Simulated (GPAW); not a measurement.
# Cu K-edge XANES of MgCu2S2 (R3m), part 3 of 4

How do site, polarisation and core hole shape the Cu K edge of MgCu2S2 (R3m)?

GPAW 26.7.0; X-ray absorption from dipole matrix elements to empty bands, plane-wave PAW RPBE.

So far. Step 4 (Spectrum without a core hole, Cu atom 2): Main maxima below 30 eV (height): 4.6 eV (1.12), 7.2 eV (1.06) and 15.8 eV (1.35). 

### Step 6. Spectrum with XCH, Cu atom 1

The holes are 6.7 Å apart. In GPAW the data set carries the hole's charge, so charge=0 means a charged cell and charge=-1 a neutral one. The excited electron is kept in the cell, where it fills the lowest empty states and screens the hole. After the field has converged, empty bands are computed with the density fixed and the dipole matrix elements are summed.

xas.py reads:

```python
import numpy as np
from ase import Atoms
from ase.parallel import parprint, paropen
from gpaw import GPAW, PW, FermiDirac, Mixer, MixerDif, setup_paths
from gpaw.test import gen
setup_paths.insert(0, '.')
gen('Cu', name='fch1s', xcname='RPBE', corehole=(1, 0, 1), write_xml=True)
from gpaw.mpi import world
world.barrier()

atoms = Atoms('Cu6S6Mg3',
    cell=[[0, 6.72139129, 0],
     [5.82089561, 3.36069564, 0],
     [-1.94029854, -1.12023188, -6.78632095]],
    scaled_positions=[[0, 0.84330155, 0.52990465],
     [0.33333333, 0.17663488, 0.52990465],
     [0.66666667, 0.50996822, 0.52990465],
     [0, 0.39242302, 0.17726906],
     [0.33333333, 0.72575635, 0.17726906],
     [0.66666667, 0.05908969, 0.17726906],
     [0, 0.50442852, 0.51328556],
     [0.33333333, 0.83776185, 0.51328556],
     [0.66666667, 0.17109519, 0.51328556],
     [0, 0.01324649, 0.03973947],
     [0.33333333, 0.34657982, 0.03973947],
     [0.66666667, 0.67991316, 0.03973947],
     [0, 0.62239376, 0.86718128],
     [0.33333333, 0.95572709, 0.86718128],
     [0.66666667, 0.28906043, 0.86718128]],
    pbc=True)
atoms.calc = calc = GPAW(legacy_gpaw=True, mode=PW(430, force_complex_dtype=True), xc='RPBE', setups={0: 'fch1s'},
    kpts={'size': (3, 3, 3), 'gamma': True}, occupations=FermiDirac(0.1),
    charge=-1, mixer=Mixer(0.1, 5, 50), maxiter=150,
    convergence={'density': 0.0001, 'eigenstates': 1e-6}, txt='scf.txt')
energy = atoms.get_potential_energy() + calc.get_reference_energy()
ef = calc.get_fermi_level()
out = dict(energy=energy, fermi=ef, forces=atoms.get_forces().tolist())
parprint(f'all-electron energy {energy:.4f} eV, Fermi level {ef:.4f} eV')
ev = np.array([[calc.get_eigenvalues(k, s) for k in range(len(calc.get_ibz_k_points()))] for s in range(calc.get_number_of_spins())])
out['homo'], out['lumo'], out['counts'] = ev[ev < ef].max(), ev[ev > ef].min(), sorted(set((ev < ef).sum((0, 2)).tolist()))
out['filled'] = (ev[:, 0] < ef).sum(1).tolist()

from ase.units import Ha
from gpaw.xas import dipole_matrix_elements
nb = int(calc.get_number_of_electrons() / 2) + 160
top, nb = nb, nb + 8 + nb // 12
nscf = calc.fixed_density(kpts={'size': (3, 3, 3), 'gamma': True}, nbands=nb,
    convergence={'bands': top, 'eigenstates': 5e-3}, maxiter=60, txt='nscf.txt')
cell = atoms.cell.array
ops = [cell.T @ U.T @ np.linalg.inv(cell.T) for U in nscf.wfs.kd.symmetry.op_scc]
E = np.arange(-6, 34, 0.1)
fwhm = np.interp(E, [4, 25], [1.55, 3.5])
Y, X, zero, highest = 0, 0, 1e9, 1e9
for spin in range(nscf.get_number_of_spins()):
    wfs = nscf.wfs
    mine = wfs.bd.get_slice()  # this rank's bands
    A = dipole_matrix_elements(wfs.setups[0])
    eps = np.zeros((wfs.kd.nibzkpts, nb))
    d = np.zeros((3, A.shape[1], wfs.kd.nibzkpts, nb), complex)
    for kpt in wfs.kpt_u:
        if kpt.s == spin and 0 in kpt.P_ani:
            eps[kpt.k, mine] = kpt.eps_n * Ha
            d[:, :, kpt.k, mine] = (kpt.weight * wfs.nspins / 2) ** 0.5 * np.inner(A, kpt.P_ani[0])
    world.sum(eps)
    world.sum(d)
    T = np.einsum('amkn,bmkn->abkn', d, d.conj()).real
    T = sum(np.einsum('ai,ijkn,bj->abkn', R, T, R) for R in ops) / len(ops)
    empty = eps > ef
    zero, highest = min(zero, eps[empty].min()), min(highest, eps[:, top - 1].min())
    lines = [(eps, T, empty)] if spin == 0 else lines + [(eps, T, empty)]
for eps, T, empty in lines:
    f = np.einsum('aakn->akn', T).reshape(3, -1)
    x = eps.ravel() - zero
    w = np.interp(x, E, fwhm) / 2.35482
    g = np.exp(-0.5 * ((E[:, None] - x) / w) ** 2) / (w * (2 * np.pi) ** 0.5)
    Y = Y + (f * empty.ravel()) @ g.T
    X = X + (f * ~empty.ravel()) @ g.T
out.update(E=E.round(2).tolist(), xas=Y.tolist(), xes=X.tolist(), zero=zero, valid=highest - zero, nk=len(eps), nb=nb)
for i in range(0, len(E), 10):
    parprint(f'{E[i]:7.2f}', *(f'{v:10.3e}' for v in Y[:, i]))
import json
with paropen('out.json', 'w') as f:
    json.dump(out, f)
```

On the command line:

```
$ OMP_NUM_THREADS=1 mpirun -n 4 gpaw python xas.py
```

Numbers of over 12 decimals in the logs are rounded to 6 here.

What it wrote:

```text
Input parameters:
  charge: -1
  convergence: {density: 0.0001,
                eigenstates: 1e-06}
  kpts: {gamma: True,
         size: (3, 3, 3)}
  maxiter: 150
  mixer: {backend: pulay,
          beta: 0.1,
          method: separate,
          nmaxold: 5,
          weight: 50}
  mode: {ecut: 430.0,
         force_complex_dtype: True,
         name: pw}
  occupations: {fixmagmom: False,
                name: fermi-dirac,
                width: 0.1}
  setups: {0: fch1s}
  xc: RPBE

Initialize ...

[... PAW data sets ...]

Reference energy: -342670.824121  # eV

Spin-paired calculation

[... convergence settings ...]
Symmetries present (total): 1
  [... symmetry matrices ...]

27 k-points: 3 x 3 x 3 Monkhorst-Pack grid
14 k-points in the irreducible part of the Brillouin zone
       k-points in crystal coordinates                weights
   0:     0.00000000    0.00000000    0.00000000          1/27
   1:     0.00000000    0.00000000    0.33333333          2/27
   2:     0.00000000    0.33333333   -0.33333333          2/27
   3:     0.00000000    0.33333333    0.00000000          2/27
   4:     0.00000000    0.33333333    0.33333333          2/27
   5:     0.33333333   -0.33333333   -0.33333333          2/27
   6:     0.33333333   -0.33333333    0.00000000          2/27
   7:     0.33333333   -0.33333333    0.33333333          2/27
   8:     0.33333333    0.00000000   -0.33333333          2/27
   9:     0.33333333    0.00000000    0.00000000          2/27
          ...
  13:     0.33333333    0.33333333    0.33333333          2/27

Wave functions: Plane wave expansion
  Cutoff energy: 430.000 eV
  Number of coefficients (min, max): 5358, 5402
  Pulay-stress correction: 0.000000 eV/Ang^3 (de/decut=0.000000)
  Using FFTW library
  Wavefunction extrapolation:
    Improved wavefunction reuse through dual PAW basis

Occupation numbers: Fermi-Dirac:
  width: 0.1000  # eV

Eigensolver
   Davidson(niter=2)

Densities:
  Coarse grid: 35*35*35 grid
  Fine grid: 70*70*70 grid
  Total Charge: 0.000000

Density mixing:
  Method: separate
  Backend: pulay
  Linear mixing parameter: 0.1
  old densities: 5
  Width of damping distribution: 1.1
  Damping of long wavelength oscillations: 50

[... Hamiltonian set-up ...]
Number of atoms: 15
Number of atomic orbitals: 102
Number of bands in calculation: 84
Number of valence electrons: 133
Bands to converge: occupied

... initialized

Initializing position-dependent things.

Density initialized from atomic densities
Creating initial wave functions:
  84 bands from LCAO basis set

                     S

          Cu  S    Cu

       S
          S  CuCu  S

         Cu  S    Cu
          Mg       Mg

             Mg

Atomic positions and initial magnetic moments

Positions:
   0 Cu     3.880597    2.240464   -3.596103    ( 0.0000,  0.0000,  0.0000)
   1 Cu    -0.000000    2.240464   -3.596103    ( 0.0000,  0.0000,  0.0000)
   2 Cu     1.940299    5.601159   -3.596103    ( 0.0000,  0.0000,  0.0000)
   3 Cu     1.940299    1.120232   -1.203005    ( 0.0000,  0.0000,  0.0000)
   4 Cu     3.880597    4.480927   -1.203005    ( 0.0000,  0.0000,  0.0000)
   5 Cu     0.000000    4.480928   -1.203005    ( 0.0000,  0.0000,  0.0000)
   6 S      1.940299    1.120232   -3.483321    ( 0.0000,  0.0000,  0.0000)
[...]
12 Mg     1.940299    1.120232   -5.884970    ( 0.0000,  0.0000,  0.0000)
  13 Mg     3.880597    4.480927   -5.884970    ( 0.0000,  0.0000,  0.0000)
  14 Mg     0.000000    4.480928   -5.884970    ( 0.0000,  0.0000,  0.0000)

Unit cell:
           periodic     x           y           z      points  spacing
  1. axis:    yes    0.000000    6.721391    0.000000    35     0.1663
  2. axis:    yes    5.820896    3.360696    0.000000    35     0.1599
  3. axis:    yes   -1.940299   -1.120232   -6.786321    35     0.1939

  Lengths:   6.721391   6.721391   7.146596
  Angles:  108.270335  99.018329  60.000000

Effective grid spacing dv^(1/3) = 0.1836

iter:   1   -67.415565
iter:   2   -61.426550   -0.33  -1.23
iter:   3   -60.200668   -0.95  -1.38
iter:   4   -59.756851   -1.26  -1.49
iter:   5   -59.741038   -1.81  -1.71
iter:   6   -59.810879   -2.05  -1.86
iter:   7   -59.789712   -2.10  -2.28
iter:   8   -59.745549c  -2.82  -2.44
iter:   9   -59.744750c  -4.04  -2.91
iter:  10   -59.744538c  -4.73  -3.11
iter:  11   -59.744572c  -5.20  -3.21
iter:  12   -59.744533c  -5.68  -3.36
iter:  13   -59.744413c  -5.56  -3.44
iter:  14   -59.744421c  -6.10c -3.85
iter:  15   -59.744417c  -7.08c -3.96
iter:  16   -59.744418c  -7.07c -4.01c

Converged after 16 iterations.

Dipole moment: (3.543778, 2.045994, 30.748668) |e|*Ang

Energy contributions relative to reference atoms: (reference = -342670.824121)

Kinetic:        +24.832156
Potential:      -27.867678
External:        +0.000000
XC:             -57.886527
Entropy (-ST):   -0.125465
Local:           +1.240362
SIC:             +0.000000
--------------------------
Free energy:    -59.807151
Extrapolated:   -59.744418

Showing only first 2 kpts
 Kpt  Band  Eigenvalues  Occupancy
  0    64      5.74419    2.00000
  0    65      5.74832    2.00000
  0    66      6.16467    1.99999
  0    67      7.72720    0.10607

  1    64      5.67732    2.00000
  1    65      5.67937    2.00000
  1    66      6.98961    1.97789
[...]
Fermi level: 7.43897

No gap
No difference between direct/indirect transitions

Forces in eV/Ang:
  0 Cu   -0.00917   -0.00534    0.10043
  1 Cu   -0.00625   -0.00369    0.00743
  2 Cu   -0.00627   -0.00366    0.00743
  3 Cu   -0.00530   -0.00301    0.16990
  4 Cu   -0.01383    0.02225    0.17280
  5 Cu    0.01231   -0.02303    0.17280
  6 S    -0.40420   -0.23333    0.17857
[...]
12 Mg   -0.11162   -0.06447   -0.43682
 13 Mg   -0.00154    0.13208   -0.44416
 14 Mg    0.11364   -0.06743   -0.44417
Scalar-relativistic atomic RPBE calculation for Cu (Copper, Z=29)
Core hole in 1s state (1s occupation: 1.0)
600 radial gridpoints.
|------------------------------------------------|
|------------------------------------------------|
[... the atom generator's iteration count ...]

Energy contributions:
-------------------------
Kinetic:    +1339.411999
XC:           -59.266256
Potential:  -2603.447952
-------------------------
Total:      -1323.302209

state      eigenvalue         ekin         rmax
-----------------------------------------------
1s^1.0 :  -337.787971   427.690109        0.034
2s^2.0 :   -41.955250    83.478324        0.192
2p^6.0 :   -37.146782    82.501428        0.153
3s^2.0 :    -4.964415    18.420021        0.596
3p^6.0 :    -3.403627    16.519875        0.594
3d^10.0:    -0.730278    11.208347        0.566
4s^1.0 :    -0.498941     1.713920        2.018
4p^0.0 :    -0.283319     0.963994        2.580
-----------------------------------------------
(units: Bohr and Hartree)

Generating PAW setup
Kinetic energy of the core from tauc = 1236.620691308576
Cutoffs:
rc(s)=2.200
rc(p)=2.200
rc(d)=2.000
rc(vbar)=1.800
rc(comp)=2.000
rc(nct)=2.200

Kinetic energy of the core states: 1225.614612
Charge: 1.0
Core electrons: 17.0
Valence electrons: 11.0
Pseudo-core charge: 0.260174
Shape function alpha=2.500
Pseudo-electron charge 3.272173
state    eigenvalue         norm
--------------------------------
4s(1) :    -0.498941     1.104987
*s    :     0.501059
4p(0) :    -0.283319     1.010543
*p    :     0.716681
3d(10):    -0.730278     0.190701
*d    :     0.269722
--------------------------------

Diagonalizing with gridspacing h=0.050

state   all-electron     PAW
-------------------------------
4s:      -0.498941    -0.499084
4p:      -0.283319    -0.283415
3d:      -0.730278    -0.730685
*f:                   -0.020557
-------------------------------
all-electron energy -342730.5685 eV, Fermi level 7.4390 eV
[...]
31.00  1.798e-07  1.790e-07  1.798e-07
  32.00  1.712e-07  1.704e-07  1.805e-07
  33.00  1.647e-07  1.642e-07  1.791e-07
```

The job ended after 2 min (4 MPI ranks of Intel Xeon Platinum 8375C at 2.90GHz (Ice Lake), shared host; peak memory 0.53 GiB; 8.2 min of CPU time).

The Cu K spectrum, Cu atom 1, excited-electron core hole (neutral cell) (energy from the lowest empty level; intensity scaled to a mean of 1 over the first 20 eV; polarised curves are means over the symmetry-equivalent atoms):

```tsv
E (eV)	isotropic	ε ⊥ c	ε ∥ c
-2.0	0.00	0.00	0.00
-1.5	0.01	0.00	0.02
-1.0	0.04	0.00	0.11
-0.5	0.15	0.02	0.42
0.0	0.36	0.04	0.99
0.5	0.59	0.10	1.56
1.0	0.74	0.21	1.79
1.5	0.79	0.36	1.66
2.0	0.79	0.49	1.39
2.5	0.77	0.60	1.11
3.0	0.80	0.78	0.85
3.5	0.93	1.07	0.66
4.0	1.05	1.30	0.54
4.5	1.02	1.29	0.49
5.0	0.92	1.14	0.48
5.5	0.82	0.98	0.49
6.0	0.79	0.92	0.54
6.5	0.92	1.02	0.71
7.0	1.13	1.18	1.03
7.5	1.30	1.22	1.45
8.0	1.35	1.12	1.80
8.5	1.32	1.04	1.88
9.0	1.26	1.05	1.67
9.5	1.19	1.11	1.34
10.0	1.13	1.15	1.10
10.5	1.11	1.13	1.07
11.0	1.10	1.07	1.17
11.5	1.08	1.00	1.24
12.0	1.04	0.96	1.20
12.5	1.01	0.97	1.07
13.0	0.99	1.03	0.93
13.5	1.00	1.08	0.84
14.0	1.01	1.10	0.83
14.5	0.99	1.06	0.87
15.0	0.97	0.99	0.93
15.5	0.96	0.95	1.00
16.0	0.98	0.94	1.04
16.5	1.00	0.97	1.06
17.0	1.03	1.02	1.06
17.5	1.04	1.05	1.02
18.0	1.04	1.08	0.97
18.5	1.05	1.11	0.92
19.0	1.06	1.15	0.88
19.5	1.07	1.19	0.85
20.0	1.08	1.21	0.84
20.5	1.08	1.20	0.84
21.0	1.06	1.16	0.85
21.5	1.03	1.12	0.86
22.0	1.00	1.07	0.87
22.5	0.98	1.03	0.87
23.0	0.96	1.00	0.88
23.5	0.94	0.96	0.89
24.0	0.93	0.94	0.91
24.5	0.94	0.94	0.94
25.0	0.97	0.97	0.96
25.5	1.01	1.03	0.98
26.0	1.07	1.11	1.00
26.5	1.13	1.20	1.00
27.0	1.19	1.28	1.01
27.5	1.22	1.33	1.01
28.0	1.24	1.34	1.02
28.5	1.23	1.32	1.03
29.0	1.20	1.28	1.04
29.5	1.16	1.22	1.05
30.0	1.12	1.16	1.06
```

Main maxima below 29 eV (height): 1.6 eV (0.80), 4.2 eV (1.05), 8.0 eV (1.35), 20.0 eV (1.08) and 28.0 eV (1.24). 

The total-energy difference is 9012.02 eV. One term is added: -29.93 eV, since the hole is spin-paired here and a spin-polarised one costs that much less in the free atom (computed apart). The photon energy is then 8982.09 eV. The tabulated edge of the element is 8979 eV. The functional leaves an error of a few eV in such absolute values.

### Step 7. Spectrum with XCH, Cu atom 2

The holes are 6.7 Å apart. The excited electron is kept in the cell, where it fills the lowest empty states and screens the hole. After the field has converged, empty bands are computed with the density fixed and the dipole matrix elements are summed.

xas.py, as its differences from that of step 6:

```diff
@@ -30,3 +30,3 @@
     pbc=True)
-atoms.calc = calc = GPAW(legacy_gpaw=True, mode=PW(430, force_complex_dtype=True), xc='RPBE', setups={0: 'fch1s'},
+atoms.calc = calc = GPAW(legacy_gpaw=True, mode=PW(430, force_complex_dtype=True), xc='RPBE', setups={3: 'fch1s'},
     kpts={'size': (3, 3, 3), 'gamma': True}, occupations=FermiDirac(0.1),
@@ -56,3 +56,3 @@
     mine = wfs.bd.get_slice()  # this rank's bands
-    A = dipole_matrix_elements(wfs.setups[0])
+    A = dipole_matrix_elements(wfs.setups[3])
     eps = np.zeros((wfs.kd.nibzkpts, nb))
@@ -60,5 +60,5 @@
     for kpt in wfs.kpt_u:
-        if kpt.s == spin and 0 in kpt.P_ani:
+        if kpt.s == spin and 3 in kpt.P_ani:
             eps[kpt.k, mine] = kpt.eps_n * Ha
-            d[:, :, kpt.k, mine] = (kpt.weight * wfs.nspins / 2) ** 0.5 * np.inner(A, kpt.P_ani[0])
+            d[:, :, kpt.k, mine] = (kpt.weight * wfs.nspins / 2) ** 0.5 * np.inner(A, kpt.P_ani[3])
     world.sum(eps)
```

What it wrote:

```text
Input parameters:
  charge: -1
  convergence: {density: 0.0001,
                eigenstates: 1e-06}
  kpts: {gamma: True,
         size: (3, 3, 3)}
  maxiter: 150
  mixer: {backend: pulay,
          beta: 0.1,
          method: separate,
          nmaxold: 5,
          weight: 50}
  mode: {ecut: 430.0,
         force_complex_dtype: True,
         name: pw}
  occupations: {fixmagmom: False,
[...]
*d    :     0.269722
--------------------------------

Diagonalizing with gridspacing h=0.050

state   all-electron     PAW
-------------------------------
4s:      -0.498941    -0.499084
4p:      -0.283319    -0.283415
3d:      -0.730278    -0.730685
*f:                   -0.020557
-------------------------------
all-electron energy -342730.4039 eV, Fermi level 7.2738 eV
[...]
32.00  1.483e-07  1.485e-07  1.961e-07
  33.00  1.304e-07  1.307e-07  1.750e-07
[key lines of the parts left out:]
Converged after 16 iterations.
Dipole moment: (3.147918, 1.817444, 31.057602) |e|*Ang
Free energy:    -59.636673
Fermi level: 7.27383
```

It took 2.1 min on 4 MPI ranks; peak memory 0.53 GiB.

The Cu K spectrum, Cu atom 2, excited-electron core hole (neutral cell) (energy from the lowest empty level; intensity scaled to a mean of 1 over the first 20 eV; polarised curves are means over the symmetry-equivalent atoms):

```tsv
E (eV)	isotropic	ε ⊥ c	ε ∥ c
-2.0	0.00	0.00	0.00
-1.0	0.04	0.04	0.03
0.0	0.30	0.32	0.26
1.0	0.56	0.58	0.50
2.0	0.82	0.87	0.70
3.0	1.14	1.21	1.01
4.0	1.27	1.33	1.14
5.0	1.10	1.10	1.10
6.0	0.96	0.95	0.98
7.0	0.86	0.87	0.86
8.0	0.91	0.92	0.90
9.0	0.96	0.95	0.97
10.0	0.96	0.99	0.89
11.0	1.00	1.09	0.81
12.0	1.12	1.21	0.95
13.0	1.21	1.21	1.19
14.0	1.22	1.19	1.27
15.0	1.17	1.13	1.23
16.0	1.11	1.06	1.22
17.0	1.06	0.99	1.18
18.0	0.97	0.92	1.06
19.0	0.90	0.88	0.95
20.0	0.89	0.87	0.92
21.0	0.90	0.89	0.94
22.0	0.91	0.90	0.95
23.0	0.90	0.89	0.93
24.0	0.90	0.92	0.86
25.0	0.94	1.00	0.81
26.0	0.98	1.07	0.79
27.0	0.98	1.06	0.81
28.0	0.96	0.99	0.92
29.0	0.97	0.91	1.09
30.0	1.00	0.89	1.22
```

Main maxima below 29 eV (height): 3.8 eV (1.27), 13.6 eV (1.22) and 26.6 eV (0.98). 

The total-energy difference is 9012.18 eV. With the free-atom term of -29.93 eV for this edge, the photon energy is 8982.25 eV.

### Step 8. Supercell without a hole, the energy reference

The cutoff changes for the next run, so it gets a reference energy of its own.

scf.py reads:

```python
import numpy as np
from ase import Atoms
from ase.parallel import parprint, paropen
from gpaw import GPAW, PW, FermiDirac, Mixer, MixerDif, setup_paths
from gpaw.test import gen
setup_paths.insert(0, '.')
gen('Cu', name='nch1s', xcname='RPBE', corehole=(1, 0, 0), write_xml=True)
from gpaw.mpi import world
world.barrier()

atoms = Atoms('Cu6S6Mg3',
    cell=[[0, 6.72139129, 0],
     [5.82089561, 3.36069564, 0],
     [-1.94029854, -1.12023188, -6.78632095]],
    scaled_positions=[[0, 0.84330155, 0.52990465],
     [0.33333333, 0.17663488, 0.52990465],
     [0.66666667, 0.50996822, 0.52990465],
     [0, 0.39242302, 0.17726906],
     [0.33333333, 0.72575635, 0.17726906],
     [0.66666667, 0.05908969, 0.17726906],
     [0, 0.50442852, 0.51328556],
     [0.33333333, 0.83776185, 0.51328556],
     [0.66666667, 0.17109519, 0.51328556],
     [0, 0.01324649, 0.03973947],
     [0.33333333, 0.34657982, 0.03973947],
     [0.66666667, 0.67991316, 0.03973947],
     [0, 0.62239376, 0.86718128],
     [0.33333333, 0.95572709, 0.86718128],
     [0.66666667, 0.28906043, 0.86718128]],
    pbc=True)
atoms.calc = calc = GPAW(legacy_gpaw=True, mode=PW(300, force_complex_dtype=True), xc='RPBE', setups={0: 'nch1s'},
    kpts={'size': (3, 3, 3), 'gamma': True}, occupations=FermiDirac(0.1),
    charge=0, mixer=Mixer(0.1, 5, 50), maxiter=150,
    convergence={'density': 0.0001, 'eigenstates': 1e-6}, txt='scf.txt')
energy = atoms.get_potential_energy() + calc.get_reference_energy()
ef = calc.get_fermi_level()
out = dict(energy=energy, fermi=ef, forces=atoms.get_forces().tolist())
parprint(f'all-electron energy {energy:.4f} eV, Fermi level {ef:.4f} eV')
ev = np.array([[calc.get_eigenvalues(k, s) for k in range(len(calc.get_ibz_k_points()))] for s in range(calc.get_number_of_spins())])
out['homo'], out['lumo'], out['counts'] = ev[ev < ef].max(), ev[ev > ef].min(), sorted(set((ev < ef).sum((0, 2)).tolist()))
out['filled'] = (ev[:, 0] < ef).sum(1).tolist()
import json
with paropen('out.json', 'w') as f:
    json.dump(out, f)
```

On the command line:

```
$ OMP_NUM_THREADS=1 mpirun -n 4 gpaw python scf.py
```

What it wrote:

```text
Input parameters:
  convergence: {density: 0.0001,
                eigenstates: 1e-06}
  kpts: {gamma: True,
         size: (3, 3, 3)}
  maxiter: 150
  mixer: {backend: pulay,
          beta: 0.1,
          method: separate,
          nmaxold: 5,
          weight: 50}
  mode: {ecut: 300.0,
         force_complex_dtype: True,
         name: pw}
  occupations: {fixmagmom: False,
                name: fermi-dirac,
[...]
*s    :     0.834799
4p(0) :    -0.026377     1.001176
*p    :     0.973623
3d(10):    -0.182011     0.275053
*d    :     0.817989
--------------------------------

Diagonalizing with gridspacing h=0.050

state   all-electron     PAW
-------------------------------
4s:      -0.165201    -0.165287
4p:      -0.026377    -0.026223
3d:      -0.182011    -0.182433
*f:                    0.069200
-------------------------------
all-electron energy -351740.6171 eV, Fermi level 6.5112 eV
[key lines of the parts left out:]
Converged after 18 iterations.
Dipole moment: (3.095156, 1.786891, 30.697783) |e|*Ang
Free energy:    -51.562618
Fermi level: 6.51119
```

It took 34 s on 4 MPI ranks; peak memory 0.27 GiB.

Reference energy: -351740.617 eV with the cores included.

[end of part 3 of 4]

[Banner, clock and machine lines of the logs are left out without a mark of their own.]

[Logs are printed without paths, hosts, clocks, repeated set-up lines and the standing remarks that a program may print on its own settings, such as how far it seeks lower states.]

[Hosts, paths, dates, database ids (printed as entryN), source tags and the programs' standing remarks are cut or masked in the printed files.]

[Lists of maxima count a maximum above −3 eV only where it reaches 4 % of the highest in the window and stands out from its surroundings by 2 % of it (1.5 % where it reaches 55 %); shoulders and weaker maxima are passed over, and of the rest the first, up to two pre-edge ones and the few strongest are named.]
